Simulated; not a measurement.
# MnAs: which magnetic order is lowest

Aim: find out whether MnAs carries moments, and which collinear order costs least.

Main program and level: unnamed code; PBEsol; plane-wave spin-polarised DFT, collinear, default PAW files, self-consistent single point.

**Measured values to reproduce.**

For MnAs, hexagonal NiAs-type (stoichiometric single crystal from earlier work, 0 K), “Tunable Second-Order Structural Transition in As-Deficient MnAs” (2024, arxiv:2408.07781) quotes earlier work: moment (saturation moment per Mn at 0 K, earlier single crystal) 3.4 ± 0.03 μB [literature value quoted from ref. [15]; 0 K value is necessarily extrapolated].

The database entry behind the starting cell differs from later determinations by our own check (0.1 to 0.3 % short, probably kX units), so it need not match the best structure at ambient conditions.

## 1. The structure

It takes space group P6_3/mmc (No. 194, hexagonal). Conventional cell: a = 3.710 Å, b = 3.710 Å, c = 5.691 Å, α = 90.00°, β = 90.00°, γ = 120.00°. Mn has 6 As at 2.57 Å and 2 Mn at 2.85 Å nearest. Nearest to As lie 6 Mn at 2.57 Å. Farther neighbours are not listed.

Coordinates:

```cif
data_structure
_symmetry_space_group_name_H-M 'P6_3/mmc'
_symmetry_Int_Tables_number 194
_cell_length_a 3.7100
_cell_length_b 3.7100
_cell_length_c 5.6910
_cell_angle_alpha 90.000
_cell_angle_beta 90.000
_cell_angle_gamma 120.000
_cell_volume 67.84
loop_
_atom_site_label
_atom_site_type_symbol
_atom_site_symmetry_multiplicity
_atom_site_Wyckoff_symbol
_atom_site_fract_x
_atom_site_fract_y
_atom_site_fract_z
_atom_site_occupancy
Mn1 Mn 2 a 0.00000 0.00000 0.00000 1
As1 As 2 c 0.33333 0.66667 0.25000 1
```

## 2. Start 1: ferro ++

The first start has every moment pointing the same way.

Input file input.yaml:

```yaml
crystal:
  lattice:
    - [3.71, 0.0, 0.0]
    - [-1.855, 3.212954248, 0.0]
    - [0.0, 0.0, 5.691]
  atoms:
    - { symbol: Mn, position: [0.0, 0.0, 0.0], spin: 3.5 }
    - { symbol: Mn, position: [0.0, 0.0, 0.5], spin: 3.5 }
    - { symbol: As, position: [0.3333333333, 0.6666666667, 0.25] }
    - { symbol: As, position: [0.6666666667, 0.3333333333, 0.75] }
magnetization:
  spin_polarized: true
kpoints:
  mp_grid: { grid: [14, 14, 8] }
hamiltonian:
  xc: pbesol
scf:
  occupations: { method: fermi_dirac, width: 0.05 }
  lower_state_search: "off"
checkpoint:
  write: ground.run
  compress: false
  write_wavefunctions: false
  write_every: 100000
```

The run is started by

```console
dft run input.yaml --threads 4 --pin off --max-ram 8192MiB --backend cpu --events-out ev --progress --plain --runs-dir out
```

Numbers of over 12 decimals in the logs are rounded to 6 here.

The program printed:

```text
Engine: dft, aarch64-unknown-linux-gnu
Pseudopotentials: kind: paw
Pseudopotential: Mn, paw, valence charge 15, recommended cutoff 420 eV (normal), Mn.paw
Pseudopotential: As, paw, valence charge 15, recommended cutoff 420 eV (normal), As.paw
Functional definition: PBEsol
  exchange = pbesol_x
  correlation = pbesol_c
Crystal: 4 atoms, lattice volume = 67.837 Å³
Basis set: ecut = 420 eV, 1339 PW (Γ)
Bands: 41, of which v1, the nominal top of the filled ones, is band 30 counted from 1 (29 counted from 0)
Symmetry: 24 space group operations
Space group: P63/mmc (ITA 194), of the structure as read, at distance tolerance 4.1e-5 Å
Magnetic group: BNS 194.263 (UNI 1493), of the structure as read, at distance tolerance 4.1e-5 Å
k-points: 120 of 1568
Non-local potential: Mn, projectors of the file, l = 0: 3, l = 1: 2, l = 2: 3, l = 3: 1
Non-local potential: As, projectors of the file, l = 0: 2, l = 1: 2, l = 2: 3, l = 3: 1
PAW form: soft (Blöchl's): semilocal exchange-correlation on the pseudo side does not see the compensation charge
PAW frozen core: Mn, regenerated for the run's functional, and the local potential with it (the file was generated under x = pbe(κ = 0.804, μ = 0.219515), c = pbe(β = 0.066725))
PAW frozen core: As, regenerated for the run's functional, and the local potential with it (the file was generated under x = pbe(κ = 0.804, μ = 0.219515), c = pbe(β = 0.066725))
PAW one-centre angular grid: Mn, 590 points (default); XC on 64 Gauss nodes
PAW one-centre angular grid: As, 590 points (default); XC on 64 Gauss nodes
Initial density: superposition of atomic densities (chi_scale 0.1, normalization cell)
Starting moments: Σ|m| = 7 μB on 2 of 4 sites
Initial wavefunctions: pseudopotential atomic-orbital guess
Functional: x = pbesol(κ = 0.804, μ = 0.123457), c = pbesol(β = 0.046)
iter 1 solved again at ethr=2.57e-3 eV; its pass at ethr=3.10e-3 eV (dr2=1.54e0 eV) is discarded
SCF iter   1: F=—  HF=-17364.307249 eV  |F-HF|=—  |Δ(HF+E_count)|=         —  Δρ=2.78e-2 (↑2.08e-2 ↓2.78e-2)  dr2=1.54e0  dr2_m=9.86e-2  M=6.063 μB ∫|m|=6.712 μB  β_m=0.30  ethr=2.57e-3  ⟨swp⟩=1.2  Hψ=44421  notcnv=0
Mixer restart at iter 1: flushing history
preconditioner: auto → Kerker (q_TF=auto, 2.673 Å⁻¹)  [metal: Δε(μ)=0.004 eV  Ē_g=8.319 eV  σ=0.050 eV  W_gap=0.02  n_scr=22 (ndim 8)  ℏωp=22.1 eV  f_vac=0.000  D(μ)=2.66/eV (n_scr^D=22)]
spin=Collinear: Kerker preconditioning applied to the charge; magnetization (m = ρ↑ − ρ↓) channel mixes plain (no charge-response kernel on spin).
spin-set hold released at iteration 1 (the charge has settled, or the pull on large starting moments outlasts its swing): the magnetisation degrees of freedom join the quasi-Newton model from the next iteration; the mixer history was flushed
SCF iter   2: F=—  HF=-17364.196778 eV  |F-HF|=—  |Δ(HF+E_count)|=   1.10e-1  Δρ=1.43e-2 (↑1.29e-2 ↓1.43e-2)  dr2=3.32e-1  dr2_m=4.98e-2  M=6.157 μB ∫|m|=6.802 μB  β_m=0.38  ethr=2.57e-3  ⟨swp⟩=2.0  Hψ=12368  notcnv=0
SCF iter   3: F=—  HF=-17364.187188 eV  |F-HF|=—  |Δ(HF+E_count)|=   9.59e-3  Δρ=9.26e-3 (↑7.83e-3 ↓9.26e-3)  dr2=1.87e-1  dr2_m=1.56e-2  M=6.144 μB ∫|m|=6.827 μB  β_m=0.52  ethr=5.54e-4  ⟨swp⟩=2.0  Hψ=13456  notcnv=0  defer=570
SCF iter   4: F=—  HF=-17364.162645 eV  |F-HF|=—  |Δ(HF+E_count)|=   2.45e-2  Δρ=2.86e-3 (↑2.07e-3 ↓2.86e-3)  dr2=1.45e-2  dr2_m=1.09e-3  M=6.164 μB ∫|m|=6.893 μB  β_m=0.76  ethr=3.11e-4  ⟨swp⟩=2.1  Hψ=13819  notcnv=0  defer=574
SCF iter   5: F=—  HF=-17364.160812 eV  |F-HF|=—  |Δ(HF+E_count)|=   1.83e-3  Δρ=6.87e-4 (↑6.87e-4 ↓6.81e-4)  dr2=9.23e-4  dr2_m=1.46e-4  M=6.183 μB ∫|m|=6.912 μB  β_m=0.73  ethr=2.41e-5  ⟨swp⟩=2.2  Hψ=13566  notcnv=0  defer=574
SCF iter   6: F=—  HF=-17364.160738 eV  |F-HF|=—  |Δ(HF+E_count)|=   7.39e-5  Δρ=4.74e-4 (↑4.74e-4 ↓2.33e-4)  dr2=3.41e-4  dr2_m=1.64e-5  M=6.185 μB ∫|m|=6.915 μB  β_m=0.85  ethr=1.54e-6  ⟨swp⟩=2.0  Hψ=14282  notcnv=0  defer=574
SCF iter   7: F=—  HF=-17364.160747 eV  |F-HF|=—  |Δ(HF+E_count)|=   9.53e-6  Δρ=2.33e-4 (↑2.33e-4 ↓1.62e-4)  dr2=9.34e-5  dr2_m=1.16e-6  M=6.188 μB ∫|m|=6.918 μB  β_m=0.83  ethr=5.68e-7  ⟨swp⟩=2.0  Hψ=12033  notcnv=0  defer=574
SCF iter   8: F=—  HF=-17364.160737 eV  |F-HF|=—  |Δ(HF+E_count)|=   9.83e-6  Δρ=5.50e-5 (↑5.50e-5 ↓2.92e-5)  dr2=3.58e-6  dr2_m=2.21e-7  M=6.189 μB ∫|m|=6.919 μB  β_m=0.92  ethr=1.56e-7  ⟨swp⟩=3.0  Hψ=16670  notcnv=0  defer=574
SCF iter   9: F=—  HF=-17364.160738 eV  |F-HF|=—  |Δ(HF+E_count)|=   4.22e-7  Δρ=2.37e-5 (↑2.37e-5 ↓1.20e-5)  dr2=7.43e-7  dr2_m=3.00e-8  M=6.188 μB ∫|m|=6.919 μB  β_m=0.96  ethr=5.97e-9  ⟨swp⟩=1.1  Hψ=9672  notcnv=0  defer=574
SCF iter  10: F=—  HF=-17364.160738 eV  |F-HF|=—  |Δ(HF+E_count)|=   2.43e-8  Δρ=8.85e-6 (↑4.71e-6 ↓8.85e-6)  dr2=1.25e-7  dr2_m=3.62e-9  M=6.188 μB ∫|m|=6.919 μB  β_m=0.98  ethr=1.24e-9  ⟨swp⟩=2.0  Hψ=11642  notcnv=0  defer=574
SCF iter  11: F=-17364.160738 eV  HF=-17364.160738 eV  |F-HF|=4.06e-9  |Δ(HF+E_count)|=   1.14e-8  Δρ=2.20e-6 (↑9.14e-7 ↓2.20e-6)  dr2=6.30e-9  dr2_m=5.87e-10  M=6.188 μB ∫|m|=6.919 μB  ethr=1.67e-10  ⟨swp⟩=2.0  Hψ=18011  notcnv=0
SCF 1 converged in 11 iterations: F = -17364.160738 eV  dr2 = 6.30e-9
  greatest PAW one-centre occupation: 1.002 electrons in one spin orbital (limit 2), on the Mn atom at site 0 (counted from 0), in its partial waves of l = 1
SCF converged after 11 iterations
Magnetization: 6.1879 μB (33.0940 up, 26.9060 down)
Absolute magnetization: 6.9160 μB (∫|ρ↑−ρ↓|, with the PAW one-centre terms)
Spin contamination: 0.2434 ħ² per cell (⟨S²⟩ above its minimum at these occupations)
Per-site moments (μB) at R_I (Å): [(3.105113, 1.060715), (3.105113, 1.060715), (-0.121397, 1.060715), (-0.121397, 1.060715)]
Free energy (F): -17364.160738 eV
Harris-Foulkes:  -17364.160738 eV  (|F-HF|=4.06e-9)
Internal energy: -17364.138466 eV  (E = F + TS)
E sigma→0 (E₀):  -17364.149602 eV
Entropy (-TS):   -0.022272 eV (-5.568 meV/atom)
Fermi energy:    13.126107 eV
--- Per-component energies (eV) ---
  E_band       = -921.354959
  E_kinetic    = 812.942708
  E_local      = -7134.784196  (includes V_loc(G=0)·N_el)
  E_nonlocal   = -840.687793
  E_hartree    = 3415.992948
  E_xc         = -381.117416
  E_vxc        = -446.109447  (∫ρ·V_xc dr)
  E_paw        = -6134.000006  (= ΣΔE_a)
  E_vpaw       = -144.698669  (= ΣTr[D̂ρ^β])
  E_aug_tail   = -0.000007  (compensation charges beyond the density's cutoff)
  E_ewald      = -7104.756863
  E_core_change = 2.272158  (= ΣΔE_core)
  E_smearing   = -0.022272  (= −TS)
  E_closure    = -0.000000  (closes the sum)
  Σ components = -17364.160738   (vs F -17364.160738, Δ=0.00e0)
```

The job ended after 8.5 s (4 threads of Arm Neoverse V2, shared host; peak memory 0.76 GiB).

Site moment by atom:

```
atom  site moment (μB)
 Mn1              3.11
 Mn2              3.11
 As3             -0.12
 As4             -0.12
```

The run ends ferromagnetic, with moments up to 3.11 μB.

## 3. Run 2 (antiferro +−)

Now an order with opposed moments, at the same cutoff and smearing.

input.yaml, the sections that differ from step 2:

```yaml
crystal:
  lattice:
    - [3.71, 0.0, 0.0]
    - [-1.855, 3.212954248, 0.0]
    - [0.0, 0.0, 5.691]
  atoms:
    - { symbol: Mn, position: [0.0, 0.0, 0.0], spin: 3.5 }
    - { symbol: Mn, position: [0.0, 0.0, 0.5], spin: -3.5 }
    - { symbol: As, position: [0.3333333333, 0.6666666667, 0.25] }
    - { symbol: As, position: [0.6666666667, 0.3333333333, 0.75] }
output:
  write_density: true
  write_potential: true
  elf: true
  volumetric_format: npy
# magnetization, kpoints, hamiltonian, scf, checkpoint: as in step 2
```

The program printed:

```text
[...]
Crystal: 4 atoms, lattice volume = 67.837 Å³
Basis set: ecut = 420 eV, 1339 PW (Γ)
Bands: 41, of which v1, the nominal top of the filled ones, is band 30 counted from 1 (29 counted from 0)
Symmetry: 12 space group operations
[...]
k-points: 168 of 1568
[...]
Starting moments: Σ|m| = 7 μB on 2 of 4 sites
Starting magnetic order: altermagnet, g-wave, bulk spin-momentum locking; spin-degenerate planes through Γ normal to [0 0 1], [1 -1 0], [1 2 0], [2 1 0] of the run's lattice
[...]
SCF iter  12: F=-17364.025990 eV  HF=-17364.025990 eV  |F-HF|=5.33e-9  |Δ(HF+E_count)|=   1.57e-9  Δρ=1.84e-6 (↑1.02e-6 ↓1.84e-6)  dr2=5.85e-9  dr2_m=1.69e-10  M=0.000 μB ∫|m|=6.469 μB  ethr=1.18e-10  ⟨swp⟩=1.0  Hψ=27918  notcnv=0
SCF 1 converged in 12 iterations: F = -17364.025990 eV  dr2 = 5.85e-9
[...]
SCF converged after 12 iterations
an eigenvalue changed by more than its tolerance at an iteration that met the thresholds in force, so the SCF went on 1 time: the last check found none over its tolerance
Magnetization: 0.0000 μB (30.0000 up, 30.0000 down)
Absolute magnetization: 6.4731 μB (∫|ρ↑−ρ↓|, with the PAW one-centre terms)
[...]
Per-site moments (μB) at R_I (Å): [(2.958841, 1.060715), (-2.958834, 1.060715), (-9.057153124043192e-7, 1.060715), (-9.057153127360179e-7, 1.060715)]
Free energy (F): -17364.025990 eV
[...]
Internal energy: -17363.994306 eV  (E = F + TS)
E sigma→0 (E₀):  -17364.010148 eV
Entropy (-TS):   -0.031684 eV (-7.921 meV/atom)
Fermi energy:    12.958488 eV
[...]
--- Band table (eV; the first three rows and the last of 336) ---
  k-point 0 ↑: bands = [... 26 lower, 12.1262, 12.1262, 13.6451, 13.6451, 13.6659, 13.6659, 14.5038, 14.5330, ... 7 higher]
  k-point 1 ↑: bands = [... 26 lower, 11.9416, 11.9416, 13.5375, 13.5375, 13.9795, 13.9795, 14.0188, 14.4857, ... 7 higher]
  k-point 2 ↑: bands = [... 26 lower, 11.5777, 11.5777, 13.1355, 13.4771, 13.4771, 14.2249, 14.4725, 14.4725, ... 7 higher]
  k-point 167 ↓: bands = [... 26 lower, 10.9615, 11.1861, 11.2038, 12.8531, 13.0475, 13.6363, 14.1838, 14.1923, ... 7 higher]
```

Wall time 18 s (4 threads); peak memory 0.94 GiB.

Site moment by atom:

| atom | site moment (μB) |
| --- | --- |
| Mn1 | 2.96 |
| Mn2 | -2.96 |
| As3 | 0.00 |
| As4 | 0.00 |

The run ends antiferromagnetic, with moments up to 2.96 μB, 33.7 meV an atom above the first run in free energy.

Spin density in the ac plane at fractional y = 0.000, with atoms of Mn within 0.2 Å of it.

Ten even steps from '0' (-5.2 e/Å³) to '9' (5.5 e/Å³), each cell a mean:
```
87554444444557
65544444444555
55444444444455
44444444444444
44444444444444
44444444444444
44444444444444
44444444444444
23444444444443
02344444444431
01344444444431
23444444444443
44444444444444
44444444444444
44444444444444
44444444444444
44444444444444
55444444444445
55544444444455
76554444444557
98554444444568
```
Columns run along a (3.7 Å), rows up along c (5.7 Å). Atoms in or near the plane, at fractional coordinates: Mn at (0.00, 0.00), Mn at (0.00, 0.50).

Valence density in the ac plane at fractional y = 0.000, with atoms of Mn within 0.2 Å of it. It is the smooth field of the valence electrons, not physical close to the nuclei.

Values in e/Å³, 21 rows by 14 columns, each cell a mean:
```
19 12  4  1  0  0  0  0  0  0  0  1  6 14
 7  5  2  0  0  0  0  0  0  0  0  1  2  5
 1  1  1  0  0  0  0  0  0  0  0  0  1  1
 0  0  0  0  0  0  0  0  0  0  0  0  0  0
 0  0  0  0  0  0  0  0  0  0  0  0  0  0
 0  0  0  0  0  0  0  0  0  0  0  0  0  0
 0  0  0  0  0  0  0  0  0  0  0  0  0  0
 2  1  1  0  0  0  0  0  0  0  0  0  1  1
10  6  2  1  0  0  0  0  0  0  0  1  3  7
22 14  5  1  0  0  0  0  0  0  0  1  6 16
24 16  5  1  0  0  0  0  0  0  0  2  7 18
13  8  3  1  0  0  0  0  0  0  0  1  4  9
 4  2  1  0  0  0  0  0  0  0  0  0  1  3
 1  0  0  0  0  0  0  0  0  0  0  0  0  1
 0  0  0  0  0  0  0  0  0  0  0  0  0  0
 0  0  0  0  0  0  0  0  0  0  0  0  0  0
 0  0  0  0  0  0  0  0  0  0  0  0  0  0
 1  1  0  0  0  0  0  0  0  0  0  0  0  1
 5  3  1  0  0  0  0  0  0  0  0  1  2  4
16 10  4  1  0  0  0  0  0  0  0  1  5 12
26 16  5  1  0  0  0  0  0  0  0  2  8 19
```
Columns run along a (3.7 Å), rows up along c (5.7 Å). Atoms in or near the plane, at fractional coordinates: Mn at (0.00, 0.00), Mn at (0.00, 0.50).

ELF in the ac plane at fractional y = 0.000, with atoms of Mn within 0.2 Å of it. It is the smooth field of the valence electrons, not physical close to the nuclei.

Ten even steps from '0' (0.15) to '9' (0.89), each cell a mean:
```
98400111100158
65201233320035
11002455442001
00024555554100
11235555555321
11235555555311
00024555553100
21002444431002
76300223210146
98510011100268
98510011100269
86300122210147
43101344431013
00013555553100
00135555554210
11245555555321
00134555554200
00013455542000
54101334321024
87400122210157
98510011100269
```
Columns run along a (3.7 Å), rows up along c (5.7 Å). Atoms in or near the plane, at fractional coordinates: Mn at (0.00, 0.00), Mn at (0.00, 0.50).

## 4. Run 3 (antiferro q=(0,1/2,0) +−+−)

Wavevectors q are in fractions of the reciprocal vectors of the first cell as typed.

This order needs a doubled cell of 8 atoms.

input.yaml, the sections that differ from step 3:

```yaml
crystal:
  lattice:
    - [3.71, 0.0, 0.0]
    - [-3.71, 6.425908496, 0.0]
    - [0.0, 0.0, 5.691]
  atoms:
    - { symbol: Mn, position: [0.0, 0.0, 0.0], spin: 3.5 }
    - { symbol: Mn, position: [0.0, 0.5, 0.0], spin: -3.5 }
    - { symbol: Mn, position: [0.0, 0.0, 0.5], spin: 3.5 }
    - { symbol: Mn, position: [0.0, 0.5, 0.5], spin: -3.5 }
    - { symbol: As, position: [0.3333333333, 0.3333333334, 0.25] }
    - { symbol: As, position: [0.3333333333, 0.8333333333, 0.25] }
    - { symbol: As, position: [0.6666666667, 0.1666666666, 0.75] }
    - { symbol: As, position: [0.6666666667, 0.6666666666, 0.75] }
kpoints:
  mp_grid: { grid: [14, 7, 8] }
# magnetization, hamiltonian, scf, checkpoint: as in step 3
# output: removed
```

The program printed:

```text
[...]
Crystal: 8 atoms, lattice volume = 135.674 Å³
Basis set: ecut = 420 eV, 2675 PW (Γ)
Bands: 81, of which v1, the nominal top of the filled ones, is band 60 counted from 1 (59 counted from 0)
Symmetry: 8 space group operations
[...]
k-points: 160 of 784
[...]
Starting moments: Σ|m| = 14 μB on 4 of 8 sites
[...]
Per-site moments (μB) at R_I (Å): [(2.964362, 1.060715), (-2.964364, 1.060715), (2.964362, 1.060715), (-2.964364, 1.060715), (0.021487, 1.060715), (-0.021487, 1.060715), (-0.021487, 1.060715), (0.021487, 1.060715)]
Free energy (F): -34728.048652 eV
[...]
Internal energy: -34727.999878 eV  (E = F + TS)
E sigma→0 (E₀):  -34728.024265 eV
Entropy (-TS):   -0.048774 eV (-6.097 meV/atom)
Fermi energy:    12.984215 eV
[...]
[key lines of the parts left out:]
SCF converged after 12 iterations
Magnetization: -0.0000 μB (60.0000 up, 60.0000 down)
```

Run time: 75 s. Hardware: 4 threads; peak memory 2.2 GiB.

Site moment by atom:

```
atom  site moment (μB)
 Mn1              2.96
 Mn2             -2.96
 Mn3              2.96
 Mn4             -2.96
 As5              0.02
 As6             -0.02
 As7             -0.02
 As8              0.02
```

The run ends antiferromagnetic, with moments up to 2.96 μB, 34.1 meV an atom above the first run in free energy.

## 5. Run 4 (antiferro q=(0,0,1/2) +−+−)

A self-consistent run from these starting moments shows which magnetic state they lead to.

The cell is doubled to 8 atoms to hold this order.

This run holds the same structure in another cell (b 7.420 → 3.710 Å, c 5.691 → 11.382 Å).

input.yaml, the sections that differ from step 4:

```yaml
crystal:
  lattice:
    - [3.71, 0.0, 0.0]
    - [-1.855, 3.212954248, 0.0]
    - [0.0, 0.0, 11.382]
  atoms:
    - { symbol: Mn, position: [0.0, 0.0, 0.0], spin: 3.5 }
    - { symbol: Mn, position: [0.0, 0.0, 0.5], spin: -3.5 }
    - { symbol: Mn, position: [0.0, 0.0, 0.25], spin: 3.5 }
    - { symbol: Mn, position: [0.0, 0.0, 0.75], spin: -3.5 }
    - { symbol: As, position: [0.3333333333, 0.6666666667, 0.125] }
    - { symbol: As, position: [0.3333333333, 0.6666666667, 0.625] }
    - { symbol: As, position: [0.6666666667, 0.3333333333, 0.375] }
    - { symbol: As, position: [0.6666666667, 0.3333333333, 0.875] }
kpoints:
  mp_grid: { grid: [14, 14, 4] }
# magnetization, hamiltonian, scf, checkpoint: as in step 4
```

The program printed:

```text
[...]
Crystal: 8 atoms, lattice volume = 135.674 Å³
Basis set: ecut = 420 eV, 2667 PW (Γ)
Bands: 81, of which v1, the nominal top of the filled ones, is band 60 counted from 1 (59 counted from 0)
Symmetry: 12 space group operations
[...]
k-points: 72 of 784 (time reversal used)
[...]
Starting moments: Σ|m| = 14 μB on 4 of 8 sites
[...]
Per-site moments (μB) at R_I (Å): [(3.035735, 1.060715), (-3.035735, 1.060715), (3.035735, 1.060715), (-3.035735, 1.060715), (-0.110618, 1.060715), (0.110618, 1.060715), (-1.1273344868063298e-16, 1.060715), (-7.092192450248928e-17, 1.060715)]
Free energy (F): -34728.265041 eV
[...]
Internal energy: -34728.223665 eV  (E = F + TS)
E sigma→0 (E₀):  -34728.244353 eV
Entropy (-TS):   -0.041376 eV (-5.172 meV/atom)
Fermi energy:    13.076841 eV
[...]
[key lines of the parts left out:]
SCF converged after 12 iterations
Magnetization: 0.0000 μB (60.0000 up, 60.0000 down)
```

Run time: 26 s. Hardware: 4 threads; peak memory 1.2 GiB.

The run ends antiferromagnetic, with moments up to 3.04 μB, 7.05 meV an atom above the first run in free energy.

(Continued in part 2 of 2.)

[Logs and program files are shortened in this print: banners, set-up blocks, solver, clock and traceback lines can be left out without a mark of their own.]

[Logs are printed without paths, hosts, clocks, repeated set-up lines and the standing remarks that a program may print on its own settings, such as how far it seeks lower states.]

[Hosts, paths, dates, database ids (printed as entryN), source tags and the programs' standing remarks are cut or masked in the printed files.]

[Where a cell is said to come from a database of computed structures, the database is the Materials Project.]
